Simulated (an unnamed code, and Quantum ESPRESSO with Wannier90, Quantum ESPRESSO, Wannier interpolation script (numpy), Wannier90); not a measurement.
**Do two codes agree on the Hall response of MoW?**

The same cell of MoW goes through two programs. Which numbers are robust?

Main program and level: unnamed code, and Quantum ESPRESSO with Wannier90; PBE, plane waves, spinors with spin–orbit coupling; Wannier interpolation.

### Step 1. The structure

The structure is orthorhombic, space group Cmmm (No. 65). The conventional cell has a = 3.159 Å, b = 4.469 Å, c = 4.487 Å, α = 90.00°, β = 90.00°, γ = 90.00°. Nearest to Mo lie 4 Mo at 2.74 Å and 4 W at 2.74 Å. W has 4 W at 2.74 Å and 4 Mo at 2.74 Å nearest. Farther neighbours are not listed.

Coordinates:

```cif
data_structure
_symmetry_space_group_name_H-M 'P 1'
_symmetry_Int_Tables_number 1
_cell_length_a 2.7361
_cell_length_b 2.7361
_cell_length_c 4.4866
_cell_angle_alpha 90.000
_cell_angle_beta 90.000
_cell_angle_gamma 109.492
_cell_volume 31.66
loop_
_atom_site_label
_atom_site_type_symbol
_atom_site_fract_x
_atom_site_fract_y
_atom_site_fract_z
_atom_site_occupancy
Mo1 Mo 0.00000 0.00000 0.00000 1
W2 W 0.50000 0.50000 0.50000 1
```

The cell is taken from the Materials Project. The cell comes from a database of computed structures and need not be a phase that has been made.

### Step 2. Self-consistent run, the unnamed code

Without spin–orbit coupling the spin Hall conductivity of a non-magnetic crystal vanishes, so the run uses two-component states. It also sets the energy scale for the windows of the Wannier step. A path through the zone is solved too, as a test for the model.

input.yaml

```yaml
crystal:
  lattice:
    - [1.5792827, -2.23429939, 0.0]
    - [1.5792827, 2.23429939, 0.0]
    - [0.0, 0.0, 4.48659404]
  atoms:
    - { symbol: Mo, position: [0.0, 0.0, 0.0] }
    - { symbol: W, position: [0.5, 0.5, 0.5] }
kpoints:
  mp_grid: { grid: [8, 8, 5] }
  band_path:
    path:
      - [0.0, 0.0, 0.0]
      - [-0.5, 0.5, 0.0]
      - [-0.3749041967, 0.6250958033, 0.0]
      - [0.3749041967, 0.3749041967, 0.0]
      - [0.0, 0.0, 0.0]
      - [0.0, 0.0, 0.5]
    npoints: 15
scf:
  occupations: { method: fermi_dirac, width: 0.05 }
  n_extra_bands: 26
  max_iter: 120
  lower_state_search: "off"
hamiltonian:
  xc: pbe
  pseudopotentials: { kind: paw_fr, paw: { folder: soft_1 } }
magnetization:
  noncollinear: true
  spin_orbit: true
output:
  write_bands: true
  eigenvalues: true
checkpoint:
  write: ck
```

Started as:

```
$ dft run input.yaml --threads 4 --pin off --max-ram 9216MiB --backend cpu --events-out ev --progress --plain --runs-dir out
```

Numbers of over 12 decimals in the logs are rounded to 6 here.

Output:

```text
scf.n_extra_bands = 26 over 28 filled bands (N_el = 28.0): the run solves 54 bands
Engine: dft, aarch64-unknown-linux-gnu
Pseudopotentials: kind: paw_fr
Pseudopotential: Mo, paw, valence charge 14, recommended cutoff 420 eV (normal), soft_1/Mo.paw
Pseudopotential: W, paw, valence charge 14, recommended cutoff 420 eV (normal), soft_1/W.paw
Functional definition: PBE
  parameter kappa = 0.804
[...]
k-point 0: bands = [... 24 lower, 20.2165, 20.2165, 20.5163, 20.5163, 22.6302, 22.6302, 23.2291, 23.2291, ... 22 higher]
  k-point 1: bands = [... 24 lower, 20.2012, 20.2012, 20.8131, 20.8131, 21.4991, 21.4991, 23.0544, 23.0544, ... 22 higher]
  k-point 2: bands = [... 24 lower, 19.8777, 19.8777, 20.1171, 20.1171, 21.9845, 21.9845, 22.7216, 22.7216, ... 22 higher]
  k-point 62: bands = [... 24 lower, 19.9234, 19.9234, 21.7136, 21.7136, 21.9435, 21.9435, 22.5707, 22.5707, ... 22 higher]
[key lines of the parts left out:]
SCF converged after 8 iterations
Magnetization: |M| = 0.0000 μB,  M = (+0.0000, +0.0000, +0.0000) μB
Free energy (F): -15367.829673 eV
Fermi energy:    21.530627 eV
```

Elapsed: 9.6 s, on 4 threads of Arm Neoverse V1, shared host; peak memory 0.54 GiB.

Read from the output:

```
Fermi energy : 21.53 eV
```

The run, held to time reversal, converged; its Fermi energy lies at 21.53 eV on this program's zero.

### Step 3. Overlaps and projections

Hall sums need up to millions of k-points, far too many to solve directly. Wannier functions carry the Hamiltonian from a coarse mesh to any point. States in the frozen window are kept exactly on the mesh, and the wide outer window gives the s and p orbitals states to project on.

Trial orbitals: Mo 5s, Mo 5p, Mo 4d, W 6s, W 6p and W 5d (36 spinor functions). The windows are counted from the Fermi energy of the run before: outer to 39.5 eV above it, frozen to 3.0 eV.

input.yaml, the sections that differ from step 2:

```yaml
kpoints:
  mp_grid: { grid: [8, 8, 5] }
checkpoint:
  read: ck
output:
  wannier:
    kmesh: [5, 5, 3]
    projections:
      - { species: Mo, l: s, shell: 5 }
      - { species: Mo, l: p, shell: 5 }
      - { species: Mo, l: d, shell: 4 }
      - { species: W, l: s, shell: 6 }
      - { species: W, l: p, shell: 6 }
      - { species: W, l: d, shell: 5 }
    seedname: w
    disentanglement: { window: [12.87, 60.99], frozen_window: [12.87, 24.53] }
# crystal, scf, hamiltonian, magnetization: as in step 2
```

Output:

```text
Mo: the file doesn't list 5p, so it is added from the neutral free atom; the dataset's partial waves leave at most 8.1e-4 of an orbital's norm unspanned inside its sphere
W: the file doesn't list 6p, so it is added from the neutral free atom; the dataset's partial waves leave at most 2.2e-3 of an orbital's norm unspanned inside its sphere
[...]
Crystal: 2 atoms, lattice volume = 31.663 Å³
[...]
k-point 0: bands = [... 24 lower, 20.2165, 20.2165, 20.5162, 20.5162, 22.6302, 22.6302, 23.2291, 23.2291, ... 22 higher]
  k-point 1: bands = [... 24 lower, 20.2012, 20.2012, 20.8131, 20.8131, 21.4991, 21.4991, 23.0544, 23.0544, ... 22 higher]
  k-point 2: bands = [... 24 lower, 19.8777, 19.8777, 20.1171, 20.1171, 21.9845, 21.9845, 22.7217, 22.7217, ... 22 higher]
  k-point 62: bands = [... 24 lower, 19.9234, 19.9234, 21.7136, 21.7136, 21.9435, 21.9435, 22.5707, 22.5707, ... 22 higher]
[key lines of the parts left out:]
SCF converged after 2 iterations
Magnetization: |M| = 0.0000 μB,  M = (+0.0000, +0.0000, +0.0000) μB
Free energy (F): -15367.829673 eV
Fermi energy:    21.530619 eV
```

It took 26 s on 4 threads; peak memory 0.76 GiB; 88 s of CPU time.

The run wrote the overlaps, projections and energies for the next step.

### Step 4. Sums over the zone

Now the model is summed over the zone. Several meshes show the convergence; the finer ones use the symmetry of the state to skip equivalent points.

A script picks the subspace from the projections, lowers the spread by a short descent, and takes spin and orbital operators from the orthonormalised projections. Pairs of states closer than 0.02 eV are damped in the spin and orbital sums (the key broadening serves the optics alone). Meshes are rounded to multiples of the Wannier mesh, and the results are averaged over the point group, which imposes its zeros and equalities. The tops of the windows are set anew from the energies on the Wannier mesh. The key l_leaves_out drops the listed p shells from the orbital operator. 

berry.in

```
seed = w
model = projections
fermi_energy = 21.53063
temperature = 300
threads = 4
electrons = 12
meshes = 20 20 12  45 45 27  70 70 42
reduce_mesh = true
outer_window = 12.87 58.52
frozen_window = 12.87 24.53
subspace_iterations = 15
spread_steps = 150
start = atomic
l_leaves_out = 2 5  # p shells of the metals
broadening = 0.05
bands_file = bands.tsv
path = 0 0 0  -0.5 0.5 0  -0.3749042 0.6250958 0  0.3749042 0.3749042 0  0 0 0  0 0 0.5
check_window = 1.5
```

Started as:

```
$ python berry.py berry.in
```

Output:

```text
Wannier interpolation of Berry-phase quantities

 bands 86, functions 36, k-points 75 (5 5 3), neighbours 8
 states in the outer window: 60 to 68; frozen: 16 to 22
 subspace: Omega_I = 34.4280 A^2 after 15 iterations; least singular value of the projections 3.68e-02; spread descent 150 steps; share on the trial orbitals 0.9887
 total spread 41.9516 A^2
   n      centre (A)                     spread (A^2)
   1    0.8250    0.0002    0.0001     1.2680
   2    0.0002   -0.5773   -0.5820     1.2993
   3    0.0000    0.5781   -0.5796     1.2992
   4   -0.0002   -0.5764    0.5820     1.2994
   5   -0.8247   -0.0001    0.0000     1.2674
   6    0.8245    0.0002    0.0002     1.2673
[...]
sums are averaged over 16 operations of the point group (8 with time reversal)
 Fermi level of the model for 12 electrons at 300 K: 21.6148 eV (+84 meV from the typed one)

 bands on the path within 1.5 eV of the Fermi level: miss against the run's own, r.m.s. 38.2 meV, largest 153 meV (756 levels)
 model ready after 25 s

 anomalous Hall conductivity at the Fermi level (S/cm)
   mesh            T = 0: yz          zx          xy    |  T: yz          zx          xy       seconds   points summed
   20   20   12          0.0         0.0         0.0  |         0.0         0.0         0.0       4.1      4800
   45   45   27          0.0         0.0         0.0  |         0.0         0.0         0.0       7.6      9375
   70   70   42          0.0         0.0         0.0  |         0.0         0.0         0.0      27.0     34200
 mesh 20 20 12: spin Hall z:xy x:yz y:zx    -405.2    -586.4    -472.7; orbital    4388.8    4271.5    4476.2; Nernst   0.000   0.000   0.000
 mesh 45 45 27: spin Hall z:xy x:yz y:zx    -447.2    -549.3    -500.9; orbital    4405.9    4308.0    4331.5; Nernst   0.000   0.000   0.000
 mesh 70 70 42: spin Hall z:xy x:yz y:zx    -465.7    -554.7    -472.4; orbital    4396.6    4305.4    4360.5; Nernst   0.000   0.000   0.000
 largest part removed by the averaging on the shifted mesh 20 20 12 (noise of model and mesh): ahc 3, shc 25, ohc 160

 at the Fermi level, T = 300 K: states below 12.003, density of states 0.934 /eV a cell
[...]
plasma energies xx yy zz (eV):    7.213    6.701    7.425
[...]
spin Hall conductivity ((hbar/e) S/cm); rows current, columns field
   x         0.0        0.0        0.0
             0.0        0.0     -554.7
             0.0      477.6        0.0
   y         0.0        0.0      516.6
             0.0        0.0        0.0
          -472.4        0.0        0.0
   z         0.0     -465.7        0.0
           503.8        0.0        0.0
             0.0        0.0        0.0
 orbital (atom-centred) Hall conductivity ((hbar/e) S/cm); rows current, columns field
   x         0.0        0.0        0.0
             0.0        0.0     4305.4
             0.0    -4381.8        0.0
   y         0.0        0.0    -4427.0
             0.0        0.0        0.0
          4360.5        0.0        0.0
   z         0.0     4396.6        0.0
         -4344.9        0.0        0.0
             0.0        0.0        0.0
[...]
done after 64 s
```

Wall time 65 s (4 threads); peak memory 0.44 GiB; 3.2 min of CPU time.

Counting electrons on the dense mesh moves the Fermi energy by +84 meV from the typed one; the mesh and smearing of the self-consistent run and the miss of the model all enter. All sums of the script use the moved value.

The model follows the run's bands within 1.5 eV of the Fermi energy to 38 meV r.m.s. and 153 meV at worst, inside the 50 and 400 meV that were set as limits.

On the meshes from coarse to fine the spin Hall component z:xy at 300 K reads -405, -447 and -466 (hbar/e) S/cm. The last step changes it by about 4 %.

T = 300 K, mesh [70, 70, 42]. The spin Hall conductivity by shift of the Fermi energy, zero at the neutral filling; values in (hbar/e) S/cm:

```tsv
shift of the Fermi energy (eV)	z:xy	x:yz	y:zx
-1.50	-330	-460	-339
-1.40	-451	-474	-459
-1.35	-438	-493	-511
-1.25	-524	-559	-568
-1.20	-600	-599	-624
-1.10	-700	-659	-707
-1.00	-738	-694	-731
-0.95	-741	-701	-728
-0.85	-714	-693	-698
-0.75	-701	-691	-685
-0.70	-709	-699	-692
-0.60	-721	-713	-699
-0.55	-716	-695	-660
-0.45	-665	-655	-575
-0.35	-587	-634	-547
-0.30	-550	-625	-539
-0.20	-493	-598	-514
-0.10	-461	-576	-496
-0.05	-453	-567	-482
0.00	-466	-555	-472
0.05	-502	-543	-468
0.10	-524	-543	-452
0.20	-598	-549	-356
0.30	-582	-514	-375
0.35	-540	-496	-389
0.45	-453	-463	-384
0.55	-389	-417	-387
0.60	-371	-396	-382
0.70	-345	-376	-372
0.75	-340	-363	-370
0.85	-340	-352	-371
0.95	-333	-356	-374
1.00	-334	-351	-372
1.10	-339	-341	-360
1.20	-318	-334	-337
1.25	-310	-311	-303
1.35	-281	-235	-223
1.40	-242	-180	-195
1.50	-83.8	-10.1	-184
```

### Step 5. The state with spin–orbit coupling, Quantum ESPRESSO

The second program starts from the same cell.

scf.in

```
&control
  calculation = 'scf', prefix = 'w', outdir = './tmp', pseudo_dir = './pseudo'
/
&system
  ibrav = 0, nat = 2, ntyp = 2
  ecutwfc = 68
  occupations = 'smearing', smearing = 'fd', degauss = 0.003675
  nbnd = 55
  noncolin = .true., lspinorb = .true.
/
&electrons
  conv_thr = 1e-09, mixing_beta = 0.4, mixing_mode = 'plain', electron_maxstep = 100
/
CELL_PARAMETERS angstrom
 1.57928270 -2.23429939 0.00000000
 1.57928270 2.23429939 0.00000000
 0.00000000 0.00000000 4.48659404
ATOMIC_SPECIES
 Mo 1.0 Mo.upf
 W 1.0 W.upf
ATOMIC_POSITIONS crystal
 Mo 0.00000000 0.00000000 0.00000000
 W 0.50000000 0.50000000 0.50000000
K_POINTS automatic
 8 8 5 0 0 0
```

Started as:

```
$ OMP_NUM_THREADS=1 mpirun -n 4 pw.x -nk 4 -in scf.in > scf.out
```

Output:

```text
[excerpt: banner, timings and solver notes left out]
Program PWSCF v.7.5 starts
     bravais-lattice index     =            0
     lattice parameter (alat)  =       5.1705  a.u.
     unit-cell volume          =     213.6705 (a.u.)^3
     number of atoms/cell      =            2
     number of atomic types    =            2
     number of electrons       =        28.00
     number of Kohn-Sham states=           55
[...]
Called by electrons:
     Called by c_bands:
     Called by *egterg:
     Called by h_psi:
     General routines
     Parallel routines
=------------------------------------------------------------------------------=
   JOB DONE.
=------------------------------------------------------------------------------=
=------------------------------------------------------------------------------=
   JOB DONE.
=------------------------------------------------------------------------------=
[key lines of the parts left out:]
!    total energy              =    -292.54840682 Ry
the Fermi energy is    21.7436 ev
convergence has been achieved in  10 iterations
```

Read from the output:

- Fermi energy: 21.74 eV

The run, held to time reversal, converged; its Fermi energy lies at 21.74 eV on this program's zero.

### Step 6. States on the Wannier mesh

This interface needs every point of a uniform mesh, without symmetry, and many empty states for the outer window.

nscf.in

```
&control
  calculation = 'nscf', prefix = 'w', outdir = './tmp', pseudo_dir = './pseudo', verbosity = 'low'
/
&system
  ibrav = 0, nat = 2, ntyp = 2
  ecutwfc = 68
  occupations = 'smearing', smearing = 'fd', degauss = 0.003675
  nbnd = 90
  noncolin = .true., lspinorb = .true.
  nosym = .true., noinv = .true.
/
&electrons
  conv_thr = 1e-09, mixing_beta = 0.4, mixing_mode = 'plain', electron_maxstep = 100, diago_full_acc = .true.
/
CELL_PARAMETERS angstrom
 1.57928270 -2.23429939 0.00000000
 1.57928270 2.23429939 0.00000000
 0.00000000 0.00000000 4.48659404
ATOMIC_SPECIES
 Mo 1.0 Mo.upf
 W 1.0 W.upf
ATOMIC_POSITIONS crystal
 Mo 0.00000000 0.00000000 0.00000000
 W 0.50000000 0.50000000 0.50000000
K_POINTS crystal
75
 0.0000000000 0.0000000000 0.0000000000 0.01333333
 0.0000000000 0.0000000000 0.3333333333 0.01333333
 0.0000000000 0.0000000000 0.6666666667 0.01333333
 ... (the rest of the uniform mesh)
```

Started as:

```
$ OMP_NUM_THREADS=1 mpirun -n 4 pw.x -nk 4 -in nscf.in > nscf.out
```

Output:

```text
[excerpt: banner, timings and solver notes left out]
[banner, memory and clock lines left out]
     bravais-lattice index     =            0
     lattice parameter (alat)  =       5.1705  a.u.
     unit-cell volume          =     213.6705 (a.u.)^3
     number of atoms/cell      =            2
     number of atomic types    =            2
     number of electrons       =        28.00
     number of Kohn-Sham states=           90
     kinetic-energy cutoff     =      68.0000  Ry
     charge density cutoff     =     272.0000  Ry
[...]
45.1983  45.1983  46.9431  46.9431  49.1572  49.1572  49.7112  49.7112
    50.2754  50.2754  51.0710  51.0710  52.2138  52.2138  53.9319  53.9319
    55.3845  55.3845  56.1977  56.1977  56.5241  56.5241  56.9468  56.9468
    61.3023  61.3023  61.6927  61.6927  62.8756  62.8756  63.6544  63.6544
    64.7411  64.7411
     the Fermi energy is    21.7840 ev
     (compare with:    21.7436 eV, computed in scf)
     XML data file, pseudopotentials, collected wavefunctions
```

### Step 7. The interface to Wannier90

Overlaps between neighbouring points give spreads and the position operator; the spin matrices serve the spin current.

pw2wan.in

```
&inputpp
  outdir = './tmp', prefix = 'w', seedname = 'w'
  write_mmn = .true., write_amn = .true., write_spn = .true., spn_formatted = .true.
/
```

Started as:

```
$ OMP_NUM_THREADS=1 mpirun -n 4 pw2wannier90.x -in pw2wan.in > pw2wannier90.out
```

Output:

```text
[excerpt: banner, timings and solver notes left out]
[banner, memory and clock lines left out]
     Reading nscf_save data
     ./tmp/w.save/
     IMPORTANT: XC functional enforced from input :
     Exchange-correlation= PBE
                           (   1   4   3   4   0   0   0)
     Any further DFT definition will be discarded
     Please, verify this is what you really want
     Reading collected, re-writing distributed wavefunctions
      Spin CASE ( non-collinear )
  Wannier mode is: standalone
  -----------------
  *** Reading nnkp
  -----------------
[...]
0.000000    0.000000    0.000000  1  1  1    1.000000
[... cut ...]
  *** Compute  A projections
  Number of local k points =       75
  AMN calculated
  ---------------
  *** Compute  M
  ---------------
  Number of local k points =       75
  MMN calculated
  ------------------
  *** Compute  Spin
  ------------------
  Number of local k points =       75
  SPIN calculated
  *** Orbital terms are not computed
  *** SHC terms are not computed
  ----------------
  *** Write bands
  ----------------
  *** Plot info is not printed
  *** Parity info is not printed
  ------------
  *** Stop pp
  ------------
     Internal routines:
     Internal routines:
```

### Step 8. Wannier90

Wannier90 first disentangles the subspace, then fixes the gauge.

w.win

```
num_wann = 36
num_bands = 74
exclude_bands = 1-16
dis_win_max = 63.23
dis_froz_max = 24.74
dis_num_iter = 200
dis_conv_tol = 1e-7
dis_mix_ratio = 0.8
num_iter = 200
conv_tol = 1e-6
conv_window = 4
num_print_cycles = 50
guiding_centres = true
spinors = true
spn_formatted = true
write_u_matrices = true
begin projections
f=0.000000,0.000000,0.000000:s;p;d
f=0.500000,0.500000,0.500000:s;p;d
end projections
begin unit_cell_cart
ang
 1.57928270 -2.23429939 0.00000000
 1.57928270 2.23429939 0.00000000
 0.00000000 0.00000000 4.48659404
end unit_cell_cart
begin atoms_frac
Mo 0.00000000 0.00000000 0.00000000
W 0.50000000 0.50000000 0.50000000
end atoms_frac
mp_grid = 5 5 3
begin kpoints
 0.0000000000 0.0000000000 0.0000000000
 0.0000000000 0.0000000000 0.3333333333
 0.0000000000 0.0000000000 0.6666666667
 ... (the rest of the uniform mesh)
end kpoints
```

Started as:

```
$ OMP_NUM_THREADS=1 mpirun -n 4 wannier90.x w > wannier90.out
```

Output:

```text
[excerpt: banners, tables of k-points and intermediate centres left out]
                                    SYSTEM
                                    ------
                              Lattice Vectors (Ang)
                    a_1     1.579283  -2.234299   0.000000
                    a_2     1.579283   2.234299   0.000000
                    a_3     0.000000   0.000000   4.486594
                   Unit Cell Volume:      31.66271  (Ang^3)
                        Reciprocal-Space Vectors (Ang^-1)
                    b_1     1.989253  -1.406075   0.000000
[...]
 All done: wannier90 exiting
```

Wannier90's subspace iteration was stopped at its cap, which is common practice; the check of the interpolation is the first test of the model.

Read from the output:

```yaml
gauge_invariant_spread: 32.58 Å²
diagonal_spread: 0.005877 Å²
off_diagonal_spread: 6.019 Å²
total_spread: 38.60 Å²
```

Interpolated by postw90 (geninterp) along a path through the zone, the model misses the run's bands near the Fermi energy by 35 meV r.m.s. (158 meV at most).

(Part 1 of 2 ends here.)

[Logs and program files are shortened in this print: banners, set-up blocks, solver, clock and traceback lines can be left out without a mark of their own.]

[Logs are printed without paths, hosts, clocks, repeated set-up lines and the standing remarks that a program may print on its own settings, such as how far it seeks lower states.]

[Hosts, paths, dates, database ids (printed as entryN), source tags and the programs' standing remarks are cut or masked in the printed files.]

[Where a cell is said to come from a database of computed structures, the database is the Materials Project.]

[Lattice constants of own cells that a recipe calls measured were typed without a cited source.]
